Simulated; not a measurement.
## The complex V_S-Na_Cd in CdS (P6_3mc) at charge −1

How does the lattice of CdS (P6_3mc) respond to V_S-Na_Cd at charge −1, and which states lie at the filling edge? The model is a cell of 72 host atoms with 1 site emptied and Na put on another atom's site.

Method: plane-wave PAW DFT, r2SCAN; relaxation and single points of a defect supercell at fixed charge in a uniform background.

## 1. The structure

The cell holds 71 atoms: 35 Cd, 35 S and 1 Na. Cell: a = 12.492 Å, b = 12.492 Å, c = 13.535 Å, α = 90.0°, β = 90.0°, γ = 120.0°. It derives from CdS (space group P6_3mc). Nearest the centre at fractional (0.500, 0.333, 0.469): Na30 at 1.27 Å, S32 at 3.20 Å, Cd33 at 3.20 Å, S3 at 3.21 Å, Cd61 at 3.21 Å, Cd37 at 3.21 Å, S27 at 3.21 Å, Cd36 at 3.99 Å. The cell carries charge −1.

Screening for the image-charge correction: ε∞ = (6.29, 6.29, 6.38), ε0 = (9.82, 9.82, 10.49), computed on the host (DFPT, PBEsol, on the r2SCAN cell), and a cell off the functional's own equilibrium shifts the ionic part.

The cell's shortest repeat is 12.5 Å.

Spin is on, and the cell's moment is fixed at 2 μB.

## 2. Geometry, r2SCAN

Random displacements of about 0.05 Å break the site symmetry at the start, so that the relaxation can reach a distorted minimum if there is one. Forces are taken at one point at (¼, ¼, ¼). The cell holds 1 electron more than the neutral one, with a uniform background that keeps it neutral on the whole. The moment is locked at 2 μB to get this spin state; other moments, where tried, are runs of their own.

The input, qm1_M2.relax/input.yaml:

```yaml
crystal:
  lattice:
    - [12.49167814, -9.0e-08, 0.0]
    - [-6.245839, 10.81811065, 0.0]
    - [0.0, 0.0, 13.53501593]
  atoms:
    - { symbol: Cd, position: [0.22222222, 0.11111111, 0.25005261] }
    - { symbol: Cd, position: [0.11111111, 0.22222222, 5.261e-05] }
    - { symbol: S, position: [0.22222222, 0.11111111, 0.43844739] }
    - { symbol: S, position: [0.11111111, 0.22222222, 0.18844739] }
    - { symbol: Cd, position: [0.22222222, 0.11111111, 0.75005261] }
    - { symbol: Cd, position: [0.11111111, 0.22222222, 0.50005261] }
    - { symbol: S, position: [0.22222222, 0.11111111, 0.93844739] }
    - { symbol: S, position: [0.11111111, 0.22222222, 0.68844739] }
    - { symbol: Cd, position: [0.22222222, 0.44444444, 0.25005261] }
    - { symbol: Cd, position: [0.11111111, 0.55555556, 5.261e-05] }
    - { symbol: S, position: [0.22222222, 0.44444444, 0.43844739] }
    - { symbol: S, position: [0.11111111, 0.55555556, 0.18844739] }
    - { symbol: Cd, position: [0.22222222, 0.44444444, 0.75005261] }
    - { symbol: Cd, position: [0.11111111, 0.55555556, 0.50005261] }
    - { symbol: S, position: [0.22222222, 0.44444444, 0.93844739] }
    - { symbol: S, position: [0.11111111, 0.55555556, 0.68844739] }
    - { symbol: Cd, position: [0.22222222, 0.77777778, 0.25005261] }
    - { symbol: Cd, position: [0.11111111, 0.88888889, 5.261e-05] }
    - { symbol: S, position: [0.22222222, 0.77777778, 0.43844739] }
    - { symbol: S, position: [0.11111111, 0.88888889, 0.18844739] }
    - { symbol: Cd, position: [0.22222222, 0.77777778, 0.75005261] }
    - { symbol: Cd, position: [0.11111111, 0.88888889, 0.50005261] }
    - { symbol: S, position: [0.22222222, 0.77777778, 0.93844739] }
    - { symbol: S, position: [0.11111111, 0.88888889, 0.68844739] }
    - { symbol: Cd, position: [0.55555556, 0.11111111, 0.25005261] }
    - { symbol: Cd, position: [0.44444444, 0.22222222, 5.261e-05] }
    - { symbol: S, position: [0.55555556, 0.11111111, 0.43844739] }
    - { symbol: S, position: [0.44444444, 0.22222222, 0.18844739] }
    - { symbol: Cd, position: [0.55555556, 0.11111111, 0.75005261] }
    - { symbol: Na, position: [0.44444444, 0.22222222, 0.50005261] }
    - { symbol: S, position: [0.55555556, 0.11111111, 0.93844739] }
    - { symbol: S, position: [0.44444444, 0.22222222, 0.68844739] }
    - { symbol: Cd, position: [0.55555556, 0.44444444, 0.25005261] }
    - { symbol: Cd, position: [0.44444444, 0.55555556, 5.261e-05] }
    - { symbol: S, position: [0.44444444, 0.55555556, 0.18844739] }
    - { symbol: Cd, position: [0.55555556, 0.44444444, 0.75005261] }
    - { symbol: Cd, position: [0.44444444, 0.55555556, 0.50005261] }
    - { symbol: S, position: [0.55555556, 0.44444444, 0.93844739] }
    - { symbol: S, position: [0.44444444, 0.55555556, 0.68844739] }
    - { symbol: Cd, position: [0.55555556, 0.77777778, 0.25005261] }
    - { symbol: Cd, position: [0.44444444, 0.88888889, 5.261e-05] }
    - { symbol: S, position: [0.55555556, 0.77777778, 0.43844739] }
    - { symbol: S, position: [0.44444444, 0.88888889, 0.18844739] }
    - { symbol: Cd, position: [0.55555556, 0.77777778, 0.75005261] }
    - { symbol: Cd, position: [0.44444444, 0.88888889, 0.50005261] }
    - { symbol: S, position: [0.55555556, 0.77777778, 0.93844739] }
    - { symbol: S, position: [0.44444444, 0.88888889, 0.68844739] }
    - { symbol: Cd, position: [0.88888889, 0.11111111, 0.25005261] }
    - { symbol: Cd, position: [0.77777778, 0.22222222, 5.261e-05] }
    - { symbol: S, position: [0.88888889, 0.11111111, 0.43844739] }
    - { symbol: S, position: [0.77777778, 0.22222222, 0.18844739] }
    - { symbol: Cd, position: [0.88888889, 0.11111111, 0.75005261] }
    - { symbol: Cd, position: [0.77777778, 0.22222222, 0.50005261] }
    - { symbol: S, position: [0.88888889, 0.11111111, 0.93844739] }
    - { symbol: S, position: [0.77777778, 0.22222222, 0.68844739] }
    - { symbol: Cd, position: [0.88888889, 0.44444444, 0.25005261] }
    - { symbol: Cd, position: [0.77777778, 0.55555556, 5.261e-05] }
    - { symbol: S, position: [0.88888889, 0.44444444, 0.43844739] }
    - { symbol: S, position: [0.77777778, 0.55555556, 0.18844739] }
    - { symbol: Cd, position: [0.88888889, 0.44444444, 0.75005261] }
    - { symbol: Cd, position: [0.77777778, 0.55555556, 0.50005261] }
    - { symbol: S, position: [0.88888889, 0.44444444, 0.93844739] }
    - { symbol: S, position: [0.77777778, 0.55555556, 0.68844739] }
    - { symbol: Cd, position: [0.88888889, 0.77777778, 0.25005261] }
    - { symbol: Cd, position: [0.77777778, 0.88888889, 5.261e-05] }
    - { symbol: S, position: [0.88888889, 0.77777778, 0.43844739] }
    - { symbol: S, position: [0.77777778, 0.88888889, 0.18844739] }
    - { symbol: Cd, position: [0.88888889, 0.77777778, 0.75005261] }
    - { symbol: Cd, position: [0.77777778, 0.88888889, 0.50005261] }
    - { symbol: S, position: [0.88888889, 0.77777778, 0.93844739] }
    - { symbol: S, position: [0.77777778, 0.88888889, 0.68844739] }
  host:
    repeats: [3, 3, 2]
    atoms:
      - { symbol: Cd, position: [0.66666667, 0.33333333, 0.50010522] }
      - { symbol: Cd, position: [0.33333333, 0.66666667, 0.00010522] }
      - { symbol: S, position: [0.66666667, 0.33333333, 0.87689478] }
      - { symbol: S, position: [0.33333333, 0.66666667, 0.37689478] }
total_charge: -1
basis:
  ecutwfc: 500
  xc_grid: 2
hamiltonian:
  xc: r2scan
  pseudopotentials: { kind: paw, paw: { folder: soft_1 } }
kpoints:
  mp_grid: { grid: [1, 1, 1], shift: [0.25, 0.25, 0.25] }
magnetization:
  spin_polarized: true
  initial_magnetization: 2
  spin_locking: { lock_magnetization: hard }
scf:
  occupations: { method: fixed }
  max_iter: 100
output:
  forces: true
  charged_corrections:
    epsilon: [6.29, 6.29, 6.38]
    static_epsilon: [9.82, 9.82, 10.49]
    defect_position: [0.5, 0.333333, 0.46925]
relax:
  f_tol: 0.02
  max_steps: 80
  random_displacement: { amplitude: 0.05, seed: 6454 }
checkpoint:
  write: "../qm1_M2.relax.run"
  compress: false
  write_wavefunctions: true
  write_every: 100000
```

Command:

```console
> dft run input.yaml --threads 32 --pin off --max-ram 56524MiB --backend cuda --events-out ev --progress --plain --runs-dir out --max-vram 78GiB
```

The program printed:

```text
Warning: This run holds its total moment fixed (magnetization.spin_locking.lock_magnetization: hard) and mixes its density by anderson or broyden (scf.mixing.algorithm, typed or taken by auto). Slabs  [...]
Engine: dft, aarch64-unknown-linux-gnu
[...]
Pseudopotential: Cd, paw, valence charge 20, recommended cutoff 500 eV (meta_gga), soft_1/Cd.paw
Pseudopotential: S, paw, valence charge 6, recommended cutoff 500 eV (meta_gga), soft_1/S.paw
Pseudopotential: Na, paw, valence charge 9, recommended cutoff 500 eV (meta_gga), soft_1/Na.paw
Functional definition: r2SCAN
[...]
Crystal: 71 atoms, lattice volume = 1829.073 Å³
Basis set: ecut = 500 eV, 46549 PW (Γ), exchange–correlation on 192×192×200 points (8 copies of the dense FFT grid, shifted against one another)
Bands: 554, of which v1, the nominal top of the filled ones, is band 460 counted from 1 (459 counted from 0)
[...]
Functional: x = r2scan, c = r2scan; τ floored in thin density (d = 2e-4 eV/Å³)
[...]
SCF iter   1: F=—  HF=-322627.408442 eV  |F-HF|=—  |Δ(HF+E_count)|=         —  Δρ=1.52e-2 (↑1.41e-2 ↓1.52e-2)  dr2=1.58e1  dr2_τ=1.60e-1  dr2_m=6.35e-2  M=2.000 μB ∫|m|=2.009 μB  β_m=1.20  ethr=1.71e- [...]
[...]
spin=Collinear: Resta preconditioning applied to the charge; magnetization (m = ρ↑ − ρ↓) channel mixes plain (no charge-response kernel on spin).
SCF iter   2: F=—  HF=-322627.324183 eV  |F-HF|=—  |Δ(HF+E_count)|=   8.43e-2  Δρ=1.03e-2 (↑1.03e-2 ↓1.03e-2)  dr2=8.04e0  dr2_τ=9.62e-2  dr2_m=3.18e-3  M=2.000 μB ∫|m|=2.104 μB  β_m=1.20  ethr=1.71e- [...]
[...]
SCF 1 converged in 12 iterations: F = -322627.538127 eV  dr2 = 5.42e-6
[...]
SCF 2 converged in 9 iterations: F = -322628.233236 eV  dr2 = 1.30e-5
[...]
SCF 9 converged in 9 iterations: F = -322628.379083 eV  dr2 = 8.60e-8
[...]
SCF 11 converged in 2 iterations: F = -322628.379083 eV  dr2 = 3.20e-8
[...]
```

Run time: 20 s. Hardware: 1 × NVIDIA GB200 with 32 threads of Arm Neoverse V2, shared host; peak memory 4.6 GiB; 67 s of CPU time.

The steps of the relaxation:

| step | energy less that of the first step (eV) | largest force component (eV/Å) |
| --- | --- | --- |
| 1 | 0.0000 | 0.6777 |
| 2 | -0.6951 | 0.2373 |
| 3 | -0.7908 | 0.0835 |
| 4 | -0.8228 | 0.0647 |
| 5 | -0.8284 | 0.0410 |
| 6 | -0.8325 | 0.0347 |
| 7 | -0.8366 | 0.0363 |
| 8 | -0.8392 | 0.0282 |
| 9 | -0.8410 | 0.0153 |
| 10 | -0.8410 | 0.0153 |

The atoms that moved most (Å, from the sites as typed, ahead of the random displacement, the mean shift of all atoms taken out):

| atom | dx | dy | dz | length |
| --- | --- | --- | --- | --- |
| Na30 | 0.072 | 0.329 | -0.128 | 0.361 |
| Cd33 | -0.309 | 0.009 | 0.166 | 0.351 |
| Cd37 | 0.180 | -0.086 | -0.266 | 0.333 |
| S59 | -0.180 | -0.071 | 0.134 | 0.235 |
| S39 | 0.109 | -0.058 | -0.180 | 0.218 |
| S35 | -0.168 | 0.079 | -0.051 | 0.193 |
| Cd61 | -0.145 | -0.063 | 0.093 | 0.183 |
| Cd13 | 0.095 | -0.004 | -0.109 | 0.145 |

The largest force component ends at 0.0153 eV/Å, within the tolerance of 0.02 eV/Å. The energy fell by 0.84 eV, counted from the randomly displaced start.

The atoms nearest to the centre after the run:

| atom | distance (Å) |
| --- | --- |
| Na30 | 0.922 |
| Cd37 | 3.005 |
| Cd33 | 3.063 |
| Cd61 | 3.081 |
| S3 | 3.172 |
| S32 | 3.204 |
| S27 | 3.265 |
| S28 | 3.902 |

## 3. Single point

The relaxed structure is kept and the sampling changed to a 2×2×2 shifted mesh. This run also reports how far each state near the gap is spread, and the spin density at the nuclei.

The sampling is now a 2×2×2 shifted mesh.

The input, qm1_M2.point/input.yaml:

```yaml
crystal:
  checkpoint: "../qm1_M2.relax.run"
  host: checkpoint
total_charge: -1
basis:
  ecutwfc: 500
  xc_grid: 2
hamiltonian:
  xc: r2scan
  pseudopotentials: { kind: paw, paw: { folder: soft_1 } }
kpoints:
  mp_grid: { grid: [2, 2, 2], shift: [0.5, 0.5, 0.5] }
magnetization:
  spin_polarized: true
  initial_magnetization: 2
  spin_locking: { lock_magnetization: hard }
scf:
  occupations: { method: fermi_dirac, width: 0.01 }
  max_iter: 100
output:
  forces: true
  eigenvalues: true
  charged_corrections:
    epsilon: [6.29, 6.29, 6.38]
    static_epsilon: [9.82, 9.82, 10.49]
    defect_position: [0.5, 0.333333, 0.46925]
  eigenstates: { localisation: true }
  populations: true
  efg: {}
  band_densities: [{ bands: [v1, v1] }, { bands: [c1, c1] }]
  write_density: true
  write_potential: true
  volumetric_format: npy
  elf: true
checkpoint:
  read: "../qm1_M2.relax.run"
  write: "../qm1_M2.point.run"
  compress: false
  write_wavefunctions: false
  write_every: 100000
```

The program printed:

```text
[...]
crystal.checkpoint: the structure is that of <dir>, a `relax` run, at its step 10: its result, under r2scan at a charge of -1 e; 71 atoms read, 0 with a starting moment; crystal.structure_sha256 for t [...]
Cd: output.efg is read without spin–orbit coupling, which moves field gradients at and beside such atoms by some per cent and up to a factor of two; PAW files take it under magnetization.noncollinear  [...]
[...]
Crystal: 71 atoms, lattice volume = 1829.073 Å³
Basis set: ecut = 500 eV, 46549 PW (Γ), exchange–correlation on 192×192×200 points (8 copies of the dense FFT grid, shifted against one another)
Bands: 554, of which v1, the nominal top of the filled ones, is band 460 counted from 1 (459 counted from 0)
[...]
k-points: 4 of 8 (time reversal used)
[...]
SCF 1 converged in 12 iterations: F = -322627.668071 eV  dr2 = 1.45e-8
[...]
SCF converged after 12 iterations
[...]
--- Löwdin populations: 71 sites ---
[...]
spilling = 0.007361 (of n_electrons = 920.000000)
--- Band densities, each state counted as filled ---
[...]
```

Run time: 21 s. Hardware: 1 × NVIDIA GB200 with 32 threads; peak memory 5.8 GiB; 4.5 min of CPU time.

Under r2SCAN at a 2×2×2 shifted mesh the largest force component on this structure is 0.06 eV/Å.

States next to the filling edge at the first k-point, on the run's own zero (eigenstates.tsv). The participation number counts the atoms that a state is spread over, of 71; bands count from 0.

| spin | band | energy (eV) | occupation | participation | largest share on | share |
| --- | --- | --- | --- | --- | --- | --- |
| down | 453 | 5.651 | 1.00 | 41.3 | S50 | 0.04 |
| down | 454 | 5.681 | 1.00 | 46.1 | S27 | 0.05 |
| down | 455 | 5.700 | 1.00 | 37.0 | S32 | 0.07 |
| down | 456 | 5.729 | 1.00 | 28.3 | S3 | 0.10 |
| down | 457 | 5.849 | 1.00 | 43.2 | S32 | 0.05 |
| down | 458 | 5.892 | 1.00 | 26.4 | S27 | 0.11 |
| down | 459 | 7.423 | 0.00 | 9.0 | Cd37 | 0.23 |
| down | 460 | 8.730 | 0.00 | 39.9 | Cd61 | 0.10 |
| down | 461 | 9.087 | 0.00 | 27.8 | Cd61 | 0.11 |
| down | 462 | 9.256 | 0.00 | 26.0 | Cd33 | 0.13 |
| down | 463 | 9.455 | 0.00 | 56.2 | Cd61 | 0.05 |
| up | 455 | 5.685 | 1.00 | 36.0 | S32 | 0.08 |
| up | 456 | 5.713 | 1.00 | 29.7 | S3 | 0.10 |
| up | 457 | 5.833 | 1.00 | 43.3 | S32 | 0.05 |
| up | 458 | 5.877 | 1.00 | 25.9 | S27 | 0.11 |
| up | 459 | 6.477 | 1.00 | 11.5 | Cd37 | 0.18 |
| up | 460 | 8.169 | 1.00 | 8.3 | Cd61 | 0.29 |
| up | 461 | 8.866 | 0.00 | 38.0 | Cd37 | 0.10 |
| up | 462 | 9.023 | 0.00 | 28.5 | Cd33 | 0.12 |
| up | 463 | 9.393 | 0.00 | 62.2 | Cd10 | 0.03 |
| up | 464 | 9.583 | 0.00 | 55.5 | Cd37 | 0.06 |
| up | 465 | 9.683 | 0.00 | 58.8 | Cd21 | 0.04 |

Under r2SCAN at the first k-point of a 2×2×2 shifted mesh, the highest filled state is spin up, spread over 8 of 71 atoms, and the lowest empty one, 0.75 eV below it, is spin down, spread over 9 of 71 atoms.

The largest moments in the atoms' spheres: Cd61 0.12, Cd33 0.07, S35 0.05, Cd37 0.05, S63 0.05, S66 0.04 μB.

Isotropic hyperfine couplings from the contact spin densities (Fermi contact term with core polarisation, no dipolar part), the largest:

| atom | isotope | distance from the centre (Å) | contact spin density (e/Å³) | A (MHz) |
| --- | --- | --- | --- | --- |
| Cd61 | 111Cd | 3.08 | 31.5 | -2223.3 |
| Cd33 | 111Cd | 3.06 | 17.9 | -1265.0 |
| Cd37 | 111Cd | 3.00 | 9.09 | -641.5 |
| Cd14 | 111Cd | 6.70 | 1.86 | -131.2 |
| Cd22 | 111Cd | 5.20 | 1.12 | -78.8 |
| Cd34 | 111Cd | 7.16 | 1.01 | -71.2 |
| Cd26 | 111Cd | 6.40 | 0.788 | -55.6 |
| Cd60 | 111Cd | 5.83 | 0.749 | -52.8 |
| Cd68 | 111Cd | 6.53 | 0.746 | -52.6 |
| Cd13 | 111Cd | 5.63 | 0.486 | -34.3 |

From the caveats of place-levels on the r2SCAN run of this state at a 2×2×2 shifted mesh, each cut to its opening words:

- charge −1 (2 μB): it parts from the run at its places by a charge that spreads by about 2 Å along one vector (1.9 Å or more is wide), by its potential at epsilon [6.29, 6.29, [...]
- charge −1 (2 μB): its displacements don't fall off away from the defect: farther atoms stand 0.055 Å off the host's places
- charge −1 (2 μB): its moments are held at its close (magnetization.spin_locking), by a field of 0.456 eV a Bohr magneton, and its energy and levels are of the state that this [...]
- charge −1 (2 μB): flagged: stability check not made

## 4. Results

- charge: −1
- total moment: 2.00 μB, locked in the input
- energy over the lowest state of this charge, uncorrected: 1.78 eV
- energy gained in the first finished relaxation of this state as set up: 0.84 eV, from the randomly displaced start
- largest displacement from the ideal sites: 0.36 Å
- atoms nearest to the centre: Na 0.92, Cd 3.00, Cd 3.06, Cd 3.08, S 3.17, S 3.20 Å
- correction by place-levels, image charge and alignment (r2SCAN): 0.38 eV
- highest filled state at the first k-point: spin up, spread over 8 of 71 atoms
- lowest empty state at the first k-point: 0.75 eV below it, spin down, spread over 9 of 71 atoms
- largest contact hyperfine coupling: -2223 MHz (111Cd, Cd61)

At charge −1 the cell relaxes by 0.84 eV from its start (a figure that depends in part on that start) in its first finished relaxation; after the last one (r2SCAN) atoms stand up to 0.36 Å from the ideal sites; at the first k-point the highest filled state is spread over 8 of 71 atoms and the lowest empty one lies 0.75 eV below it. place-levels (r2SCAN) holds charge −1 at 0 μB (lowest) and 2 μB (1.78 eV over the lowest), and puts (0/−1) at 0.80 eV (no change of the lowest state) above the valence top, with a gap of 1.63 eV. Another run of this charge, with another spin or start, lies 1.78 eV lower under r2SCAN at a 2×2×2 shifted mesh, so this is not the ground state. The energy fell by 0.841 eV from the randomly displaced start; against the sites as typed, Na30 ends farthest off, by 0.36 Å, once the mean shift is taken out. What this leaves open: r2SCAN makes the gap too small and tends to spread out bound carriers; spin–orbit coupling, which can matter with heavy atoms, is left out.

[Logs are printed without paths, hosts, clocks, repeated set-up lines and the standing remarks that a program may print on its own settings, such as how far it seeks lower states.]

[Hosts, paths, dates, database ids (printed as entryN), source tags and the programs' standing remarks are cut or masked in the printed files.]

[A defect's name tells the site on which it was built; relaxed atoms can leave that site.]

[For some hosts the program warned that the k-mesh of the response run may be too coarse for force constants and the static dielectric constant; such warnings are not shown here.]
